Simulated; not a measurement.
# BaSi3Pt (I4mm): electron–phonon coupling and resistivity, part 2 of 3

How good a conductor is BaSi3Pt (I4mm) when only phonons scatter, and how much computing does the answer need?

DFT PBEsol, scalar-relativistic, plane waves, PAW; PAW set soft_1.

So far. Step 2 (Relaxing cell and atoms): The largest force is now 7.7e-4 eV/Å and the largest stress component 0.0050 GPa. Step 3 (Tight relaxation): The largest force is now 9.5e-5 eV/Å and the largest stress component 2.4e-4 GPa, small enough for phonons. The relaxed cell has a = 4.388, c = 9.959 Å (conventional setting).

## (4) Phonons: q 2×2×2, k 6×6×6

Before any scattering is computed, the phonons show whether the structure is a minimum.

File input.yaml:

```yaml
crystal:
  lattice:
    - [-2.1937769757, 2.1937769757, 4.9795305031]
    - [2.1937769757, -2.1937769757, 4.9795305031]
    - [2.1937769757, 2.1937769757, -4.9795305031]
  atoms:
    - { symbol: Ba, position: [0.600520203, 0.600520203, 0.0] }
    - { symbol: Si, position: [0.995873033, 0.995873033, 0.0] }
    - { symbol: Si, position: [0.3570429384, 0.8570429384, 0.5] }
    - { symbol: Si, position: [0.8570429384, 0.3570429384, 0.5] }
    - { symbol: Pt, position: [0.2483198974, 0.2483198974, 0.0] }
kpoints:
  mp_grid: { grid: [6, 6, 6] }
hamiltonian:
  xc: pbesol
  pseudopotentials: { kind: paw, paw: { folder: soft_1 }, xc_functional: pbe }
scf:
  occupations: { method: methfessel_paxton, width: 0.2 }
output:
  eigenvalues: true
phonons:
  method: dfpt
  qmesh: [2, 2, 2]
  temperatures: { t_max: 1000, t_step: 50 }
  qpath:
    path:
      - [[0.0, 0.0, 0.0], [0.0, 0.0, 0.5], [0.25, 0.25, 0.25], [0.0, 0.5, 0.0], [0.0, 0.0, 0.0], [0.5, 0.5, -0.5], [0.29852306, 0.70147694, -0.29852306]]
      - [[-0.29852306, 0.29852306, 0.29852306], [0.0, 0.0, 0.0]]
      - [[0.0, 0.0, 0.5], [-0.09704612, 0.09704612, 0.5]]
      - [[0.5, 0.5, -0.09704612], [0.5, 0.5, -0.5]]
    npoints: 10
```

Run with:

```sh
> dft run input.yaml --threads 8 --pin off --max-ram 20480MiB --backend cpu --events-out ev --progress --plain --runs-dir out
```

Numbers of over 12 decimals in the logs are rounded to 6 here.

The log of the run:

```text
Warning: phonons: the dynamical matrix that this run interpolates holds no multipole term above the dipole-dipole one, and a site of this crystal is no centre of inversion, so its interpolated transverse optical and acoustic branches and sound speeds can stay off near Gamma, and the density of states and the thermodynamics with them. What a run solves at a wave vector of phonons.qpoints, Gamma apart, where the deck admits one, is free of this, and under fd what a larger phonons.supercell samples
[...]
Crystal: 5 atoms, lattice volume = 95.859 Å³
Basis set: ecut = 420 eV, 1897 PW (Γ), exchange–correlation on 80×80×80 points (8 copies of the dense FFT grid, shifted against one another)
Bands: 25, of which v1, the nominal top of the filled ones, is band 20 counted from 1 (19 counted from 0)
Symmetry: 8 space group operations
k-points: 30 of 216 (time reversal used)
[...]
SCF iter   1: F=—  HF=-20125.584190 eV  |F-HF|=—  |Δ(HF+E_count)|=         —  Δρ=1.79e-1  dr2=6.66e1  ethr=3.10e-3  ⟨swp⟩=8.7  Hψ=4222  notcnv=0
[...]
SCF iter  12: F=-20116.135503 eV  HF=-20116.135503 eV  |F-HF|=0.00e0  |Δ(HF+E_count)|=  7.28e-12  S|Δr|=    0.00e0  Δρ=3.16e-8  dr2=5.48e-13  ethr=1.00e-12  ⟨swp⟩=8.7  Hψ=4052  notcnv=0
SCF 1 converged in 12 iterations: F = -20116.135503 eV  dr2 = 5.48e-13
[...]
SCF iter   6: F=-20116.135503 eV  HF=-20116.135503 eV  |F-HF|=1.46e-11  |Δ(HF+E_count)|=    0.00e0  S|Δr|=    0.00e0  Δρ=7.61e-8  dr2=8.76e-12  ethr=1.00e-12  ⟨swp⟩=1.4  Hψ=1025  notcnv=0
SCF 2 converged in 6 iterations: F = -20116.135503 eV  dr2 = 8.76e-12
phonons: the bands overlap, so this run is a metal and interpolates without the dipole-dipole term. If the crystal is really an insulator or semiconductor, its LO-TO splitting is missing
NSCF: frozen V_eff on 30 k-points
[...]
DFPT response loops at q = (0, 0, 0) (fractional): preconditioner auto → Kerker (q_TF=auto, 2.358 Å⁻¹) (partly filled bands, converged f_vac=0.000); β = 1.00, the filter's whole step (`scf.mixing.beta` (0.50) is not read by the response loops under this deck's `scf.mixing.preconditioner`; to damp them name `kerker` or `kerker_dos`, under which they read `scf.mixing.beta`, and type it under 1.00, their step now; both keys bind the ground state too); Broyden in place of MSR1
[...]
SCF converged after 12 iterations
Stability not checked: this state was not tested for a lower state beside it, because cold or Methfessel-Paxton smearing, or corrected tetrahedra, fill the levels in a way that the test cannot read (fill_not_monotonic; see scf.lower_state_search)
Free energy (F): -20116.135503 eV
[...]
Internal energy: -20116.130458 eV  (E = F + TS)
E sigma→0 (E₀):  -20116.134242 eV
Entropy (-TS):   -0.005045 eV (-1.009 meV/atom)
Fermi energy:    12.106723 eV
[...]
--- Band table (eV; the first three rows and the last of 30) ---
  k-point 0: bands = [... 16 lower, 9.0486, 9.9467, 9.9467, 12.6295, 12.6295, 13.4174, 13.5485, 16.0211, ... 1 higher]
  k-point 1: bands = [... 16 lower, 9.1785, 10.2625, 10.8922, 11.1142, 11.7324, 13.8290, 15.0000, 15.1371, ... 1 higher]
  k-point 2: bands = [... 16 lower, 9.1208, 10.0714, 10.5275, 10.5348, 13.9505, 14.6201, 15.2146, 16.3582, ... 1 higher]
  k-point 29: bands = [... 16 lower, 9.5221, 9.6924, 11.6496, 13.4840, 13.4840, 14.1306, 14.4149, 15.0636, ... 1 higher]
--- Phonons (Γ-DFPT): 9 representative perturbations + reference (Σ response iterations 27) ---
  ASR residual: 4.497e-5 → 0.000e0 eV/Å²; symmetrization residual: 3.309e-6 eV/Å²
  ASR residual per site (eV/Å²): 6.44e-6 8.93e-6 8.60e-6 8.60e-6 4.50e-5
  Γ frequencies (cm⁻¹): 0.00 0.00 0.00 117.72 117.72 127.68 173.84 173.84 222.79 238.77 261.75 261.75 311.44 311.44 323.71
--- Phonons (arbitrary-q DFPT): 4 irreducible q on the 2×2×2 mesh ---
  q = [0.0000, 0.0000, 0.0000] (star 1, of the zone-centre solve; hermiticity 6.46e-7, symmetrization 5.69e-14): -0.00 -0.00 0.00 117.72 117.72 127.68 173.84 173.84 222.79 238.77 261.75 261.75 311.44 311.44 323.71
  q = [0.0000, 0.0000, -0.5000] (star 2, 9 solved perturbations in 546 linear systems a pass and spin channel, the states on 68 of 216 k-point pairs; hermiticity 5.17e-6, symmetrization 6.75e-7): 99.28 99.64 107.88 109.37 116.27 123.95 174.30 204.15 240.72 245.30 276.30 286.28 286.88 294.61 370.94
  q = [0.0000, -0.5000, 0.0000] (star 4, 15 solved perturbations on 68 of 216 k-point pairs; hermiticity 1.55e-5, symmetrization 5.59e-6): 82.20 82.26 101.64 107.24 111.17 126.02 157.05 196.54 230.40 239.17 255.37 274.10 293.50 308.43 336.40
[...]
sum rule: each row above includes the acoustic sum rule's correction from the zone centre's row sums; it moved no ω² by more than (0.29 cm⁻¹)²
  mesh force constants: q→R imaginary residual 1.01e-17; ASR residual 4.497e-5 → 0.000e0 eV/Å²; symmetrization residual 5.329e-15 eV/Å²
  interpolated dispersion: 94 rows × 15 modes
  density of states and harmonic sums: on the 16×16×20 q-mesh, interpolated from the force constants of a 2×2×2 supercell (no non-analytic term)
  largest difference from the sums on the solved wave vectors: F 8.93e-2 eV, S 1.22e-4 and C_V 3.23e-5 eV/K
  zero-point energy: 0.180394 eV/cell   skipped modes (ω ≤ 0): 3   left out of the sums: 3.91e-5 of the cell's modes: C_V's classical limit lies that fraction below 3 k_B per atom; for a crystal, a wire or a layer, F and S can be off by more, and a phonons.interpolated_qmesh denser along its periods is the remedy for the sampling
```

Elapsed: 91 s, on 8 threads of Arm Neoverse V2, shared host; peak memory 0.93 GiB; 11 min of CPU time.

This step gave:

| Property | Result |
| --- | --- |
| zero point energy | 0.1804 eV/cell |
| share of imaginary modes in the plain interpolation between solved wavevectors | 0 |
| highest frequency, solved or plainly interpolated | 370.9 cm⁻¹ |
| Debye temperature (second moment) | 395 K |

Solved on the 2×2×2 mesh alone; all other wavevectors are interpolated. Phonon branches along the path, in cm⁻¹:

| point | branch 1 | branch 2 | branch 3 | branch 4 | branch 12 | branch 13 | branch 14 | branch 15 |
| --- | --- | --- | --- | --- | --- | --- | --- | --- |
| Γ | 0 | 0 | 0 | 118 | 262 | 311 | 311 | 324 |
| halfway | 71 | 73 | 100 | 112 | 270 | 302 | 307 | 342 |
| X | 99 | 100 | 108 | 109 | 286 | 287 | 295 | 371 |
| halfway | 100 | 101 | 107 | 110 | 285 | 287 | 295 | 371 |
| P | 99 | 104 | 104 | 111 | 282 | 287 | 295 | 371 |
| halfway | 90 | 95 | 104 | 110 | 277 | 291 | 300 | 356 |
| N | 82 | 82 | 102 | 107 | 274 | 294 | 308 | 336 |
| halfway | 54 | 55 | 89 | 113 | 266 | 310 | 311 | 325 |
| Γ | 0 | 0 | 0 | 118 | 262 | 311 | 311 | 324 |
| halfway | 51 | 51 | 74 | 111 | 258 | 311 | 311 | 318 |
| M | 80 | 80 | 97 | 97 | 254 | 310 | 311 | 311 |
| halfway | 81 | 82 | 95 | 100 | 260 | 304 | 310 | 319 |
| S | 84 | 89 | 93 | 106 | 272 | 293 | 309 | 333 |
| jump to S0 | 84 | 89 | 93 | 106 | 272 | 293 | 309 | 333 |
| halfway | 57 | 62 | 93 | 113 | 268 | 310 | 310 | 328 |
| Γ | 0 | 0 | 0 | 118 | 262 | 311 | 311 | 324 |
| jump to X | 99 | 100 | 108 | 109 | 286 | 287 | 295 | 371 |
| halfway | 97 | 102 | 107 | 108 | 285 | 287 | 295 | 370 |
| R | 95 | 101 | 106 | 109 | 282 | 288 | 296 | 366 |
| jump to G | 95 | 101 | 106 | 109 | 282 | 288 | 296 | 366 |
| halfway | 78 | 93 | 95 | 104 | 262 | 299 | 305 | 332 |
| M | 80 | 80 | 97 | 97 | 254 | 310 | 311 | 311 |

Among the solved wavevectors the lowest mode, translations apart, is 80.5 cm⁻¹, so these are real on this k mesh.

## (5) Electron–phonon run: q 2×2×2, k 6×6×6, scattering 8×8×8

A first run on coarse meshes.

input.yaml, as its differences from that of step 4:

```diff
@@ -31 +31,6 @@
     npoints: 10
+  electrical_resistivity:
+    mesh: [8, 8, 8]
+    temperatures: [20.0, 50.0, 80.0, 100.0, 150.0, 200.0, 273.0, 300.0, 400.0, 500.0, 600.0, 800.0]
+  superconductivity: { mesh: [8, 8, 8], eliashberg_equations: false }
+  electron_occupations: "off"
```

The log of the run:

```text
[...]
Crystal: 5 atoms, lattice volume = 95.859 Å³
Basis set: ecut = 420 eV, 1897 PW (Γ), exchange–correlation on 80×80×80 points (8 copies of the dense FFT grid, shifted against one another)
Bands: 25, of which v1, the nominal top of the filled ones, is band 20 counted from 1 (19 counted from 0)
Symmetry: 8 space group operations
k-points: 30 of 216 (time reversal used)
[...]
SCF iter   1: F=—  HF=-20125.584190 eV  |F-HF|=—  |Δ(HF+E_count)|=         —  Δρ=1.79e-1  dr2=6.66e1  ethr=3.10e-3  ⟨swp⟩=8.7  Hψ=4222  notcnv=0
[...]
SCF iter  12: F=-20116.135503 eV  HF=-20116.135503 eV  |F-HF|=0.00e0  |Δ(HF+E_count)|=  7.28e-12  S|Δr|=    0.00e0  Δρ=3.16e-8  dr2=5.48e-13  ethr=1.00e-12  ⟨swp⟩=8.7  Hψ=4052  notcnv=0
SCF 1 converged in 12 iterations: F = -20116.135503 eV  dr2 = 5.48e-13
[...]
SCF iter   6: F=-20116.135503 eV  HF=-20116.135503 eV  |F-HF|=1.46e-11  |Δ(HF+E_count)|=    0.00e0  S|Δr|=    0.00e0  Δρ=7.61e-8  dr2=8.76e-12  ethr=1.00e-12  ⟨swp⟩=1.4  Hψ=1025  notcnv=0
SCF 2 converged in 6 iterations: F = -20116.135503 eV  dr2 = 8.76e-12
[...]
SCF iter   1: F=—  HF=-20125.584190 eV  |F-HF|=—  |Δ(HF+E_count)|=         —  Δρ=1.79e-1  dr2=6.66e1  ethr=3.10e-3  ⟨swp⟩=8.7  Hψ=4222  notcnv=0
[...]
SCF iter  12: F=-20116.135503 eV  HF=-20116.135503 eV  |F-HF|=3.64e-12  |Δ(HF+E_count)|=  1.09e-11  S|Δr|=    0.00e0  Δρ=3.10e-8  dr2=5.02e-13  ethr=1.00e-12  ⟨swp⟩=2.8  Hψ=1496  notcnv=0
SCF 3 converged in 12 iterations: F = -20116.135503 eV  dr2 = 5.02e-13
[...]
SCF converged after 12 iterations
[...]
Free energy (F): -20116.135503 eV
[...]
Internal energy: -20116.130458 eV  (E = F + TS)
E sigma→0 (E₀):  -20116.134242 eV
Entropy (-TS):   -0.005045 eV (-1.009 meV/atom)
Fermi energy:    12.106723 eV
[...]
--- Band table (eV; the first three rows and the last of 30) ---
  k-point 0: bands = [... 16 lower, 9.0486, 9.9467, 9.9467, 12.6295, 12.6295, 13.4174, 13.5485, 16.0211, ... 1 higher]
  k-point 1: bands = [... 16 lower, 9.1785, 10.2625, 10.8922, 11.1142, 11.7324, 13.8290, 15.0000, 15.1371, ... 1 higher]
  k-point 2: bands = [... 16 lower, 9.1208, 10.0714, 10.5275, 10.5348, 13.9505, 14.6201, 15.2146, 16.3582, ... 1 higher]
  k-point 29: bands = [... 16 lower, 9.5221, 9.6924, 11.6496, 13.4840, 13.4840, 14.1306, 14.4149, 15.0636, ... 1 higher]
[...]
ASR residual: 4.807e-5 → 0.000e0 eV/Å²; symmetrization residual: 2.075e-7 eV/Å²
  ASR residual per site (eV/Å²): 9.35e-6 5.70e-6 7.84e-6 7.84e-6 4.81e-5
[...]
--- Phonons (arbitrary-q DFPT): 4 irreducible q on the 2×2×2 mesh ---
[...]
interpolated dispersion: 94 rows × 15 modes
[...]
--- Electrical resistivity: potentials and phonons of a 2×2×2 supercell ---
  scattering by harmonic phonons alone, with no dipole-dipole term; scattering by other electrons, impurities, surfaces and spin disorder is left out, and so is spin–orbit coupling
  the resistivity is that of a variational response, whose dependence on the energy is improved iteratively
  at the Fermi level of each mesh (of a tensor a third of its trace):
           mesh   spin    states/(eV spin)  plasma energy (eV)         λ      λ_tr    ħω_log (meV)
          8×8×8                     0.8178              4.6086    0.4320    0.4162          21.902
          4×4×4                     0.5521              4.3991    0.2929    0.3001          22.594
  resistivity on the deck's mesh, µΩ·cm:
     T (K)       trace/3  mesh converged            xx            yy            zz    lowest order   relaxation time
     20.00     2.6431e-2              no     2.0991e-2     2.0991e-2     3.7312e-2       4.3263e-2         3.3106e-2
     50.00     7.4637e-1              no     6.0300e-1     6.0300e-1      1.0331e0       9.2615e-1         7.8422e-1
     80.00      2.5176e0              no      2.0367e0      2.0367e0      3.4793e0        2.8954e0          2.5949e0
    100.00      4.1423e0              no      3.3515e0      3.3515e0      5.7240e0        4.5977e0          4.2610e0
    150.00      8.8591e0              no      7.1592e0      7.1592e0      1.2259e1        9.3175e0          9.1200e0
    200.00      1.3722e1              no      1.1082e1      1.1082e1      1.9003e1        1.4125e1          1.4139e1
    273.00      2.0639e1              no      1.6671e1      1.6671e1      2.8576e1        2.1006e1          2.1275e1
    300.00      2.3140e1              no      1.8696e1      1.8696e1      3.2029e1        2.3506e1          2.3854e1
    400.00      3.2190e1              no      2.6037e1      2.6037e1      4.4496e1        3.2587e1          3.3183e1
    500.00      4.0981e1              no      3.3185e1      3.3185e1      5.6573e1        4.1433e1          4.2243e1
    600.00      4.9578e1              no      4.0189e1      4.0189e1      6.8357e1        5.0106e1          5.1103e1
    800.00      6.6408e1              no      5.3912e1      5.3912e1      9.1400e1        6.7136e1          6.8443e1
  mean free path at 20 K (of a tensor a third of its trace): 8452 nm by what each carries, 6782 by the Fermi surface alone
  Hall coefficient in a weak field at 20 K (a third of the trace): 2.669e-10 m³/C (how far it moves between the two finest meshes is not known); by each state's relaxation time: 2.468e-10 m³/C; by a constant relaxation time: 2.703e-10 m³/C
[...]
the resistivity times a path that all electrons share, by the Fermi surface of the deck's mesh alone (a third of the trace): 1.756e-15 Ω·m²
  not converged in the mesh (λ; λ_tr; the resistivity at 20 K by 42.92 %; the resistivity at 50 K by 26.47 %; the resistivity at 80 K by 24.19 %; the resistivity at 100 K by 23.37 %; the resistivity at 150 K by 22.44 %; the resistivity at 200 K by 22.15 %; the resistivity at 273 K by 21.88 %; the resistivity at 300 K by 21.75 %; the resistivity at 400 K by 20.96 %; the resistivity at 500 K by 19.83 %; the resistivity [...]
  vibrations of 8 cells: unjudged by the run; compare a larger repeat
  the changes of the potential over all sites missed a rigid shift's by 0.00 % (the site terms' by 0.02 %)
  between the force constants' wavevectors the phonons are obtained by Fourier interpolation alone: phonons.electron_occupations is off
--- Superconductivity: potentials and phonons of a 2×2×2 supercell ---
  pairing by harmonic phonons, in the closed forms alone; spin fluctuations are left out, and so is spin–orbit coupling
           mesh         λ    ħω_log (meV)  μ* declared at (meV)
          8×8×8    0.4320          21.902               26.518
          4×4×4    0.2929          22.594               26.864
  λ by the species' shares of the modes' patterns: Ba 0.0637, Si 0.2971, Pt 0.0712
  transition temperature on the deck's mesh (K), isotropic and anisotropic, restricted to the Fermi surface (FSR) and over the full bandwidth (FBW), and the last with the density of states resolved in a narrower window:
        μ*   McMillan   Allen–Dynes      iso. FSR      iso. FBW    aniso. FSR    aniso. FBW  narrow window
      0.08      2.341         2.387             -             -             -             -              -
      0.10      1.610         1.639             -             -             -             -              -
      0.12      1.035         1.052             -             -             -             -              -
      0.13      0.804         0.816             -             -             -             -              -
      0.14      0.609         0.618             -             -             -             -              -
      0.16      0.319         0.323             -             -             -             -              -
      0.20      0.050         0.051             -             -             -             -              -
  not judged without the Eliashberg equations: between neighbouring meshes, the two finest first, λ moves by 32.20 %
  vibrations of 8 cells: unjudged by the run; compare a larger repeat
[...]
```

Run time: 2.5 min. Hardware: 8 threads; peak memory 1.1 GiB; 16 min of CPU time.

Numbers from this step:

```
resistivity at 300 K                 : 23.14 μΩ cm, mean of the axes
coupling constant λ                  : 0.432
density of states at the Fermi level : 0.8178 states/eV a spin and cell
log mean phonon energy ħω_log        : 21.9 meV
transport coupling constant λ_tr     : 0.4217, 0.4217, 0.4052 (xx, yy, zz)
Drude plasma energy                  : 4.987, 4.987, 3.738 eV (xx, yy, zz)
resistivity times mean free path     : 14.94, 14.94, 22.8 × 10⁻¹⁶ Ω m² (xx, yy, zz)
second-moment phonon energy ħω₂      : 26.52 meV
```

The Eliashberg function α²F has structure finer than the step of the table below, so its rows give means over 1 meV, whole bins alone (the curve runs from 0.18 to 45.8 meV). Peaks (meV: height): α²F 14.2: 0.199, 21.4: 0.305, 24.3: 0.240, 28.9: 0.684, 30.0: 0.835, 34.0: 0.428, 38.3: 0.367; α²F tr 21.0: 0.289, 24.3: 0.235, 28.9: 0.660, 30.0: 0.778, 31.8: 0.439, 34.0: 0.412, 38.3: 0.342.

Table of Eliashberg function α²F by phonon energy; means over each step:

| phonon energy (meV) | α²F | α²F tr |
| --- | --- | --- |
| 1 | 1.2e-5 | 0 |
| 2 | 1.5e-4 | 7.9e-5 |
| 3 | 7.5e-4 | 3.3e-4 |
| 4 | 0.00282 | 0.00139 |
| 5 | 0.00542 | 0.00321 |
| 6 | 0.00921 | 0.00660 |
| 7 | 0.0154 | 0.0127 |
| 8 | 0.0248 | 0.0228 |
| 9 | 0.0441 | 0.0440 |
| 10 | 0.0857 | 0.0872 |
| 11 | 0.0732 | 0.0728 |
| 12 | 0.0999 | 0.101 |
| 13 | 0.132 | 0.133 |
| 14 | 0.151 | 0.138 |
| 15 | 0.0962 | 0.0963 |
| 16 | 0.0151 | 0.0145 |
| 17 | 0 | 0 |
| 18 | 0 | 0 |
| 19 | 0.0121 | 0.0124 |
| 20 | 0.181 | 0.191 |
| 21 | 0.262 | 0.263 |
| 22 | 0.113 | 0.101 |
| 23 | 0.0950 | 0.0953 |
| 24 | 0.165 | 0.162 |
| 25 | 0.127 | 0.113 |
| 26 | 0.00252 | 0.00181 |
| 27 | 1.1e-4 | 3.6e-5 |
| 28 | 0.0810 | 0.0696 |
| 29 | 0.435 | 0.416 |
| 30 | 0.477 | 0.460 |
| 31 | 0.206 | 0.236 |
| 32 | 0.378 | 0.377 |
| 33 | 0.371 | 0.343 |
| 34 | 0.331 | 0.310 |
| 35 | 0.0891 | 0.0705 |
| 36 | 0.149 | 0.132 |
| 37 | 0.248 | 0.235 |
| 38 | 0.285 | 0.272 |
| 39 | 0.117 | 0.0974 |
| 40 | 0.0845 | 0.0656 |
| 41 | 0.0842 | 0.0828 |
| 42 | 0.103 | 0.104 |
| 43 | 0.0605 | 0.0624 |
| 44 | 0.0431 | 0.0475 |
| 45 | 0.0297 | 0.0336 |

By its own test the run is not converged in the mesh. λ = 0.432 and 23.1 μΩ cm at 300 K. The run's own test puts 22 % between its two finest meshes on the component of the resistivity at 300 K that moves most, so it is not converged. By the run's own test λ moves by 32 % between its two finest scattering meshes.

(Continued in part 3 of 3.)

[Logs are printed without paths, hosts, clocks, repeated set-up lines and the standing remarks that a program may print on its own settings, such as how far it seeks lower states.]

[Hosts, paths, dates, database ids (printed as entryN), source tags and the programs' standing remarks are cut or masked in the printed files.]
